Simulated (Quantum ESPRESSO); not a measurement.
**BAs (F-43m): potentials for phonons**

Wanted: the same phonon run on BAs (F-43m) at several levels.

Method: DFT LDA, scalar-relativistic, plane waves, GBRV ultrasoft pseudopotentials, in Quantum ESPRESSO 7.5.

**Measured values to reproduce.**

For BAs, zinc blende (CVT-grown single crystal, 100 K), “Thermal expansion coefficients of high thermal conducting BAs and BP materials” (2019, arxiv:1906.04101) gives, by single-crystal XRD (Mo K-alpha): lattice constant a (cubic a at 100 K) 4.7741 ± 0.0015 Å.

For BAs, zinc blende (single crystal grown by chemical vapor transport, 300 K), “Basic Physical Properties of Cubic Boron Arsenide” (2019, arxiv:1911.11281) gives, by UV-visible absorption: band gap (indirect optical gap from absorption edge) 1.82 eV [room-temperature optical absorption edge, not a zero-temperature fundamental gap].

Most raw output is cut from this account.

**1. Set-up**

It takes space group F-43m (No. 216, cubic). The conventional cell has a = 4.777 Å, b = 4.777 Å, c = 4.777 Å, α = 90.00°, β = 90.00°, γ = 90.00°. Nearest to B lie 4 As at 2.07 Å. Nearest to As lie 4 B at 2.07 Å. Farther neighbours are not listed.

**2. A probe with smearing**

Before anything dear is run, a loose run with smearing shows whether this is a metal and how far the cell is from rest.

File probe.in:

```
&CONTROL
  calculation = 'scf'
  prefix      = 'x'
  outdir      = './tmp'
  pseudo_dir  = './pseudo'
  tprnfor     = .true.
  tstress     = .true.
  verbosity   = 'high'
/
&SYSTEM
  ibrav       = 0
  nat         = 2
  ntyp        = 2
  ecutwfc     = 40.0
  ecutrho     = 240.0
  occupations = 'smearing'
  smearing    = 'gaussian'
  degauss     = 0.01
/
&ELECTRONS
  conv_thr         = 1.0d-07
  mixing_beta      = 0.7
  electron_maxstep = 100
/
ATOMIC_SPECIES
 B      10.8100  B.upf
 As     74.9216  As.upf
CELL_PARAMETERS angstrom
     0.000000000    2.388500000    2.388500000
     2.388500000    0.000000000    2.388500000
     2.388500000    2.388500000    0.000000000
ATOMIC_POSITIONS crystal
 B      0.000000000   0.000000000   0.000000000
 As     0.250000000   0.250000000   0.250000000
K_POINTS automatic
 6 6 6 0 0 0
```

On the command line:

```sh
OMP_NUM_THREADS=1 mpirun -n 4 pw.x -nk 4 -in probe.in > probe.out
```

Wall time 1.2 s (4 MPI ranks of Arm Neoverse V2, shared host); 4.5 s of CPU time.

Read from the output:

| Item | Value |
| --- | --- |
| volume per atom | 13.63 Å³ |
| pressure | -2.55 GPa |
| gap on the k-mesh | 1.222 eV |

A gap of 1.2 eV opens on this mesh, so the crystal is taken as an insulator; the start stands at -2.5 GPa.

**3. Relaxation**

The relaxation runs at a cutoff a fifth above that of the response, since stress converges more slowly with the basis than frequencies do. Forces and stress are brought to rest with tight thresholds.

File relax.in:

```
&CONTROL
  calculation   = 'vc-relax'
  prefix        = 'x'
  outdir        = './tmp'
  pseudo_dir    = './pseudo'
  tprnfor       = .true.
  tstress       = .true.
  forc_conv_thr = 2.0d-05
  etot_conv_thr = 1.0d-07
  nstep         = 40
/
&SYSTEM
  ibrav       = 0
  nat         = 2
  ntyp        = 2
  ecutwfc     = 48
  ecutrho     = 288.0
  occupations = 'fixed'
  nbnd        = 6
/
&ELECTRONS
  conv_thr         = 1.0d-11
  mixing_beta      = 0.7
  electron_maxstep = 100
/
&IONS
/
&CELL
  press_conv_thr = 0.2
/
ATOMIC_SPECIES
 B      10.8100  B.upf
 As     74.9216  As.upf
CELL_PARAMETERS angstrom
     0.000000000    2.388500000    2.388500000
     2.388500000    0.000000000    2.388500000
     2.388500000    2.388500000    0.000000000
ATOMIC_POSITIONS crystal
 B      0.000000000   0.000000000   0.000000000
 As     0.250000000   0.250000000   0.250000000
K_POINTS automatic
 8 8 8 0 0 0
```

On the command line:

```sh
OMP_NUM_THREADS=1 mpirun -n 4 pw.x -nk 4 -in relax.in > relax.out
```

Run time: 7 s. Hardware: 4 MPI ranks.

Step by step:

```csv
step,energy less that of the first step (eV),largest force (eV/Å),pressure (GPa),volume (Å³)
1,0.0000,0.0000,-2.62,27.25
2,-0.0038,0.0000,-0.75,26.89
3,-0.0041,0.0000,0.02,26.75
4,-0.0041,0.0000,0.00,26.75
5,-0.0039,0.0000,0.01,26.75
```

```
conventional cell, symmetrised  before  after  change
                         a (Å)   4.777  4.748  -0.6 %
                         b (Å)   4.777  4.748  -0.6 %
                         c (Å)   4.777  4.748  -0.6 %
              volume (Å³/atom)   13.63  13.38  -1.8 %
```

The relaxed structure:

```cif
data_structure
_symmetry_space_group_name_H-M 'P 1'
_symmetry_Int_Tables_number 1
_cell_length_a 3.3570
_cell_length_b 3.3570
_cell_length_c 3.3570
_cell_angle_alpha 60.000
_cell_angle_beta 60.000
_cell_angle_gamma 60.000
_cell_volume 26.75
loop_
_atom_site_label
_atom_site_type_symbol
_atom_site_fract_x
_atom_site_fract_y
_atom_site_fract_z
_atom_site_occupancy
B1 B 0.00000 0.00000 0.00000 1
As2 As 0.25000 0.25000 0.25000 1
```

The last row of the table of steps is pw.x's closing run on a basis chosen anew for the final cell, so its energy can jump.

Read from the output:

| Quantity | Value |
| --- | --- |
| volume per atom | 13.38 Å³ |
| pressure | 0.008 GPa |
| gap on the k-mesh | 1.119 eV |

The volume changes by -1.8 % from the cell with which this run began.

**4. Ground state**

Perturbation theory inherits every error of the wavefunctions, so the threshold is set near the limit of the arithmetic. With a gap, occupations are fixed, which also allows the response to an electric field.

File scf.in:

```
&CONTROL
  calculation = 'scf'
  prefix      = 'x'
  outdir      = './tmp'
  pseudo_dir  = './pseudo'
  tprnfor     = .true.
  tstress     = .true.
/
&SYSTEM
  ibrav       = 0
  nat         = 2
  ntyp        = 2
  ecutwfc     = 40.0
  ecutrho     = 240.0
  occupations = 'fixed'
  nbnd        = 6
/
&ELECTRONS
  conv_thr         = 1.0d-12
  mixing_beta      = 0.7
  electron_maxstep = 100
/
ATOMIC_SPECIES
 B      10.8100  B.upf
 As     74.9216  As.upf
CELL_PARAMETERS angstrom
     0.000000000    2.373788357    2.373788357
     2.373788357    0.000000000    2.373788357
     2.373788357    2.373788357    0.000000000
ATOMIC_POSITIONS crystal
 B      0.000000000   0.000000000   0.000000000
 As     0.250000000   0.250000000   0.250000000
K_POINTS automatic
 8 8 8 0 0 0
```

On the command line:

```sh
OMP_NUM_THREADS=1 mpirun -n 4 pw.x -nk 4 -in scf.in > scf.out
```

Run time: 1.7 s. Hardware: 4 MPI ranks.

This step gave:

* pressure: 0.042 GPa

The cell stands at 0.042 GPa, close enough for phonons.

**5. Linear response at Γ**

At q = 0 one unit cell holds all displacements; symmetry groups them into irreducible representations that are solved one by one. The response to a field gives ε∞ and the Born charges, which polar modes need.

File ph.in:

```
phonons
&INPUTPH
  prefix = 'x'
  outdir = './tmp'
  fildyn = 'g.dyn'
  tr2_ph = 1.0d-18
  epsil  = .true.
/
0.000000000000 0.000000000000 0.000000000000
```

On the command line:

```sh
OMP_NUM_THREADS=1 mpirun -n 4 ph.x -nk 4 -in ph.in > ph.out
```

Elapsed: 12 s, on 4 MPI ranks.

Read from the output:

```yaml
miss_of_the_charge_sum_rule: 0.08589 e
largest_acoustic_frequency_at_the_zone_centre_before_the_sum_rule: -8.28 cm⁻¹
highest_optical_zone_centre_mode_no_lo_to_term: 702.3 cm⁻¹
lowest_optical_zone_centre_mode: 702.3 cm⁻¹
mean_high_frequency_dielectric_constant: 10.08
largest_born_charge_in_size_third_of_the_trace: 0.5695 e
```

Born charge (rows field, columns displacement), before the sum rule (e), principal values of the symmetric part by kind of site:

```csv
atom,atoms with these values,low,middle,high,mean
B1,1,-0.5695,-0.5695,-0.5695,-0.5695
As2,1,0.4836,0.4836,0.4836,0.4836
```

In full for B1:

```
-0.5695  0.0000  0.0000
 0.0000 -0.5695  0.0000
 0.0000  0.0000 -0.5695
```

High-frequency dielectric tensor:

```
10.08  0.00  0.00
 0.00 10.08  0.00
 0.00  0.00 10.08
```

The acoustic modes at Γ come out as far as 8.3 cm⁻¹ from zero, where they should vanish, a small numerical error; the Born charges miss their sum rule by 0.086 e, too much: mesh or cutoff is short for the field response.

**6. Zone-centre analysis**

A rigid shift of the crystal must cost nothing, but grids and finite bases break this; the acoustic sum rule is imposed before the matrix is diagonalised again. With Born charges the intensities follow, and the static dielectric tensor.

File dynmat.in:

```
&INPUT
  fildyn = 'g.dyn'
  asr    = 'simple'
  fileig = 'dynmat.eig'
  lperm  = .true.
/
```

On the command line:

```sh
dynmat.x -in dynmat.in > dynmat.out
```

It took 0.45 s on 1 thread.

This step gave:

```yaml
highest_optical_zone_centre_mode_no_lo_to_term: 702.4 cm⁻¹
lowest_optical_zone_centre_mode: 702.4 cm⁻¹
mean_static_dielectric_constant: 10.19
```

Unit eigenvectors of the mass-weighted matrix after the sum rule; no LO-TO term. Modes at Γ, with each element's share of the kinetic energy:

```csv
mode,frequency (cm⁻¹),symmetry,B %,As %
1,0.0,acoustic,13,87
2,0.0,acoustic,13,87
3,0.0,acoustic,13,87
4,702.4,T2,87,13
5,702.4,T2,87,13
6,702.4,T2,87,13
```

Displacements in mode 6 (702.4 cm⁻¹), the largest set to 1:
```
B1   0.00  0.00  1.00
As2  0.00  0.00 -0.14
```

Degenerate modes summed, no LO-TO term. Infrared lines, with heights relative to the strongest:

| position (cm⁻¹) | lines merged | label | IR intensity, relative |
| --- | --- | --- | --- |
| 702 | 3 | T2 | 100 |

Static dielectric tensor (ions relaxed, fixed cell):

```
10.19  0.00  0.00
 0.00 10.19  0.00
 0.00  0.00 10.19
```

The rule moves no optical mode by more than 0.1 cm⁻¹.

**7. Modes along a direction of q (1 0 0)**

A longitudinal polar mode sets up a macroscopic field that stiffens it; the term hangs on the direction from which q goes to zero.

File dynmat.in:

```
&INPUT
  fildyn = 'g.dyn'
  asr    = 'simple'
  fileig = 'dynmat.eig'
  q(1)   = 1.0
  q(2)   = 0.0
  q(3)   = 0.0
/
```

On the command line:

```sh
dynmat.x -in dynmat.in > dynmat.out
```

It took 0.45 s on 1 thread.

This step gave:

```
highest mode moved by the LO-TO term : 706.2 cm⁻¹
```

Zone-centre frequencies as printed; negative means imaginary. Modes:

```csv
mode,frequency (cm⁻¹)
1,0
2,0
3,0
4,702.4
5,702.4
6,706.2
```

The field moves one mode, from 702 to 706 cm⁻¹; the others stay.

**8. Relaxation, LDA, PseudoDojo NC**

Each level has its own equilibrium cell, and frequencies belong to that cell.

The potential files change with the level, under the same file names as before.

This step: DFT LDA, scalar-relativistic, plane waves, PseudoDojo norm-conserving pseudopotentials (Quantum ESPRESSO 7.5).

relax.in: that of step 3 with these lines changed.

```diff
@@ -15,6 +15,5 @@
   ntyp        = 2
-  ecutwfc     = 48
-  ecutrho     = 288.0
+  ecutwfc     = 96
   occupations = 'fixed'
-  nbnd        = 6
+  nbnd        = 11
 /
@@ -34,5 +33,5 @@
 CELL_PARAMETERS angstrom
-     0.000000000    2.388500000    2.388500000
-     2.388500000    0.000000000    2.388500000
-     2.388500000    2.388500000    0.000000000
+     0.000000000    2.373788357    2.373788357
+     2.373788357    0.000000000    2.373788357
+     2.373788357    2.373788357    0.000000000
 ATOMIC_POSITIONS crystal
```

On the command line:

```sh
OMP_NUM_THREADS=1 mpirun -n 4 pw.x -nk 4 -in relax.in > relax.out
```

Elapsed: 15 s, on 4 MPI ranks.

Step by step:

```csv
step,energy less that of the first step (eV),largest force (eV/Å),pressure (GPa),volume (Å³)
1,0.0000,0.0000,-1.44,26.75
2,-0.0011,0.0000,-0.39,26.56
3,-0.0012,0.0000,0.01,26.49
4,-0.0012,0.0000,0.00,26.49
5,-0.0012,0.0000,0.00,26.49
```

| conventional cell, symmetrised | before | after | change |
| --- | --- | --- | --- |
| a (Å) | 4.748 | 4.732 | -0.3 % |
| b (Å) | 4.748 | 4.732 | -0.3 % |
| c (Å) | 4.748 | 4.732 | -0.3 % |
| volume (Å³/atom) | 13.38 | 13.24 | -1.0 % |

The relaxed structure:

```
CELL_PARAMETERS angstrom
0.00000 2.36591 2.36591
2.36591 0.00000 2.36591
2.36591 2.36591 0.00000
ATOMIC_POSITIONS crystal
B 0.00000 0.00000 0.00000
As 0.25000 0.25000 0.25000
```

This step gave:

* volume per atom: 13.24 Å³
* pressure: 0 GPa
* gap on the k-mesh: 1.132 eV

The volume changes by -1.0 % from the cell with which this run began.

**9. Ground state, LDA, PseudoDojo NC**

scf.in: that of step 4 with these lines changed.

```diff
@@ -12,6 +12,5 @@
   ntyp        = 2
-  ecutwfc     = 40.0
-  ecutrho     = 240.0
+  ecutwfc     = 80.0
   occupations = 'fixed'
-  nbnd        = 6
+  nbnd        = 11
 /
@@ -26,5 +25,5 @@
 CELL_PARAMETERS angstrom
-     0.000000000    2.373788357    2.373788357
-     2.373788357    0.000000000    2.373788357
-     2.373788357    2.373788357    0.000000000
+     0.000000000    2.365907161    2.365907161
+     2.365907161    0.000000000    2.365907161
+     2.365907161    2.365907161    0.000000000
 ATOMIC_POSITIONS crystal
```

On the command line:

```sh
OMP_NUM_THREADS=1 mpirun -n 4 pw.x -nk 4 -in scf.in > scf.out
```

It took 4 s on 4 MPI ranks; 16 s of CPU time.

Numbers from this step:

* pressure: -0.2390 GPa

**10. Zone-centre response, LDA, PseudoDojo NC**

It starts from a fresh copy of the ground state of step 9.

ph.in is that of step 5.

On the command line:

```sh
OMP_NUM_THREADS=1 mpirun -n 4 ph.x -nk 4 -in ph.in > ph.out
```

Elapsed: 75 s, on 4 MPI ranks; 5 min of CPU time.

Numbers from this step:

| Item | Value |
| --- | --- |
| miss of the charge sum rule | 0.08610 e |
| largest acoustic frequency at the zone centre before the sum rule | 3.49 cm⁻¹ |
| highest optical zone-centre mode (no LO-TO term) | 700.9 cm⁻¹ |
| lowest optical zone-centre mode | 700.9 cm⁻¹ |
| mean high-frequency dielectric constant | 10.00 |
| largest Born charge in size (third of the trace) | 0.5781 e |

Born charge (rows field, columns displacement), before the sum rule (e), principal values of the symmetric part by kind of site:

```csv
atom,atoms with these values,low,middle,high,mean
B1,1,-0.5781,-0.5781,-0.5781,-0.5781
As2,1,0.4920,0.4920,0.4920,0.4920
```

In full for B1:

```
-0.5781  0.0000  0.0000
 0.0000 -0.5781  0.0000
 0.0000  0.0000 -0.5781
```

The acoustic modes at Γ come out as far as 3.5 cm⁻¹ from zero, where they should vanish, a small numerical error; the Born charges miss their sum rule by 0.086 e, too much: mesh or cutoff is short for the field response.

**11. Zone-centre analysis, LDA, PseudoDojo NC**

File dynmat.in:

```
&INPUT
  fildyn = 'g.dyn'
  asr    = 'simple'
  fileig = 'dynmat.eig'
  lperm  = .true.
/
```

On the command line:

```sh
dynmat.x -in dynmat.in > dynmat.out
```

The job ended after 0.45 s (1 thread).

This step gave:

| Quantity | Value |
| --- | --- |
| mean static dielectric constant | 10.12 |

Unit eigenvectors of the mass-weighted matrix after the sum rule; no LO-TO term. Modes at Γ, with each element's share of the kinetic energy:

| mode | frequency (cm⁻¹) | symmetry | B % | As % |
| --- | --- | --- | --- | --- |
| 1 | 0.0 | acoustic | 13 | 87 |
| 2 | 0.0 | acoustic | 13 | 87 |
| 3 | 0.0 | acoustic | 13 | 87 |
| 4 | 700.9 | T2 | 87 | 13 |
| 5 | 700.9 | T2 | 87 | 13 |
| 6 | 700.9 | T2 | 87 | 13 |

With LDA and PseudoDojo NC the highest optical mode lies at 701 cm⁻¹, -0.2 % from the first level, in a cell 1.0 % smaller.

**12. The LO-TO splitting (0 0 1)**

File dynmat.in:

```
&INPUT
  fildyn = 'g.dyn'
  asr    = 'simple'
  fileig = 'dynmat.eig'
  q(1)   = 0.0
  q(2)   = 0.0
  q(3)   = 1.0
/
```

On the command line:

```sh
dynmat.x -in dynmat.in > dynmat.out
```

Wall time 0.45 s (1 thread).

Numbers from this step:

- highest mode moved by the LO-TO term: 704.9 cm⁻¹

Zone-centre frequencies as printed; negative means imaginary. Modes:

```csv
mode,frequency (cm⁻¹)
1,0
2,0
3,0
4,700.9
5,700.9
6,704.9
```

The field moves one mode, from 701 to 705 cm⁻¹; the others stay.

**13. The ladder**

Simple sum rule. Levels:

```
functional                  potentials  ecutwfc (Ry)  k mesh  volume (Å³/atom)  pressure (GPa)  gap (eV)  optical mode 1 (cm⁻¹)  optical mode 2 (cm⁻¹)  optical mode 3 (cm⁻¹)  mean ε∞  CPU time (s)
       LDA              GBRV ultrasoft            40   8x8x8             13.38            0.04     1.119                  702.4                  702.4                  702.4    10.09          53.6
       LDA  PseudoDojo norm-conserving            80   8x8x8             13.24           -0.24     1.132                  700.9                  700.9                  700.9       10         317.1
```

**14. Outcome**

```json
{
 "space group after relaxation": "F-43m",
 "volume per atom": "13.4 Å³",
 "gap on the k-mesh": "1.12 eV",
 "highest optical zone-centre mode (no LO-TO term)": "702.4 cm⁻¹",
 "highest mode moved by the LO-TO term (probably not converged in the k mesh)": "706.2 cm⁻¹",
 "mean high-frequency dielectric constant (probably not converged in the k mesh)": "10.1",
 "largest Born charge in size (third of the trace) (probably not converged in the k mesh)": "0.570 e",
 "mean static dielectric constant (probably not converged in the k mesh)": "10.2",
 "imaginary optical modes at the zone centre, first level (no q mesh in this session)": "none",
 "highest listed optical mode, LDA with GBRV ultrasoft": "702.4 cm⁻¹",
 "highest listed optical mode, LDA with PseudoDojo NC": "700.9 cm⁻¹"
}
```

**Reading.** Counted from their means, the levels span 1.0 % in volume and 0.2 % in the highest listed mode, with one functional throughout. Left out of this account: PBE with GBRV ultrasoft, since it is gradient-corrected and no frozen-mode check or second program bears its response out. What is said of the levels holds for those shown. At the LDA level the optical modes of BAs (F-43m) at the zone centre (no LO-TO term) lie at 702 cm⁻¹. Along the directions run, the highest mode that the macroscopic field moves lies at 706 cm⁻¹. Lattice motion raises the mean dielectric constant from 10.08 to 10.19. The Born charges miss their sum rule by 0.086 e, a sign that the k mesh or the cutoff is short for the field response. ε∞, the Born charges and what follows from them are probably not converged in the k mesh. The Lyddane-Sachs-Teller relation holds: (ωLO/ωTO)² is 1.01 and ε₀/ε∞ is 1.01. These are harmonic frequencies at zero temperature: anharmonic shifts and linewidths and thermal expansion are left out. The LDA runs differ in the fit of the correlation energy, Perdew-Zunger in some and Perdew-Wang in others.

Calculation against experiment:

```
                         quantity  measured  LDA GBRV ultrasoft, Quantum ESPRESSO  LDA PseudoDojo norm-conserving, Quantum ESPRESSO
           lattice constant a (Å)    4.7741                        4.748 (-0.6 %)                                    4.732 (-0.9 %)
band gap (gap on the k-mesh) (eV)      1.82                       1.12 (-0.70 eV)                                   1.13 (-0.69 eV)
```

Measured values from arxiv:1906.04101 (2019) and arxiv:1911.11281 (2019).

**Verdict.** The lattice constant a is off by -0.6 % at LDA GBRV ultrasoft, Quantum ESPRESSO: good agreement. The band gap is off by -0.70 eV at LDA GBRV ultrasoft, Quantum ESPRESSO. Local and semilocal functionals usually give gaps below the measured ones. The computed gap is read on a k-mesh, which can miss the band edges. An optical gap can lie under the band gap by the exciton's binding. Zero-point and thermal motion shift the measured gap. The grades are ours: good and fair within 0.7 and 1.5 % for the lattice constant a. Zero-point motion and thermal expansion (measured at up to 100 K) are not in the computed lattice constants. Limits of convergence are named above.

[Host names and launcher messages were left out of these logs when they were recorded.]

[Logs are printed without paths, hosts, clocks, repeated set-up lines and the standing remarks that a program may print on its own settings, such as how far it seeks lower states.]

[Hosts, paths, dates, database ids (printed as entryN), source tags and the programs' standing remarks are cut or masked in the printed files.]
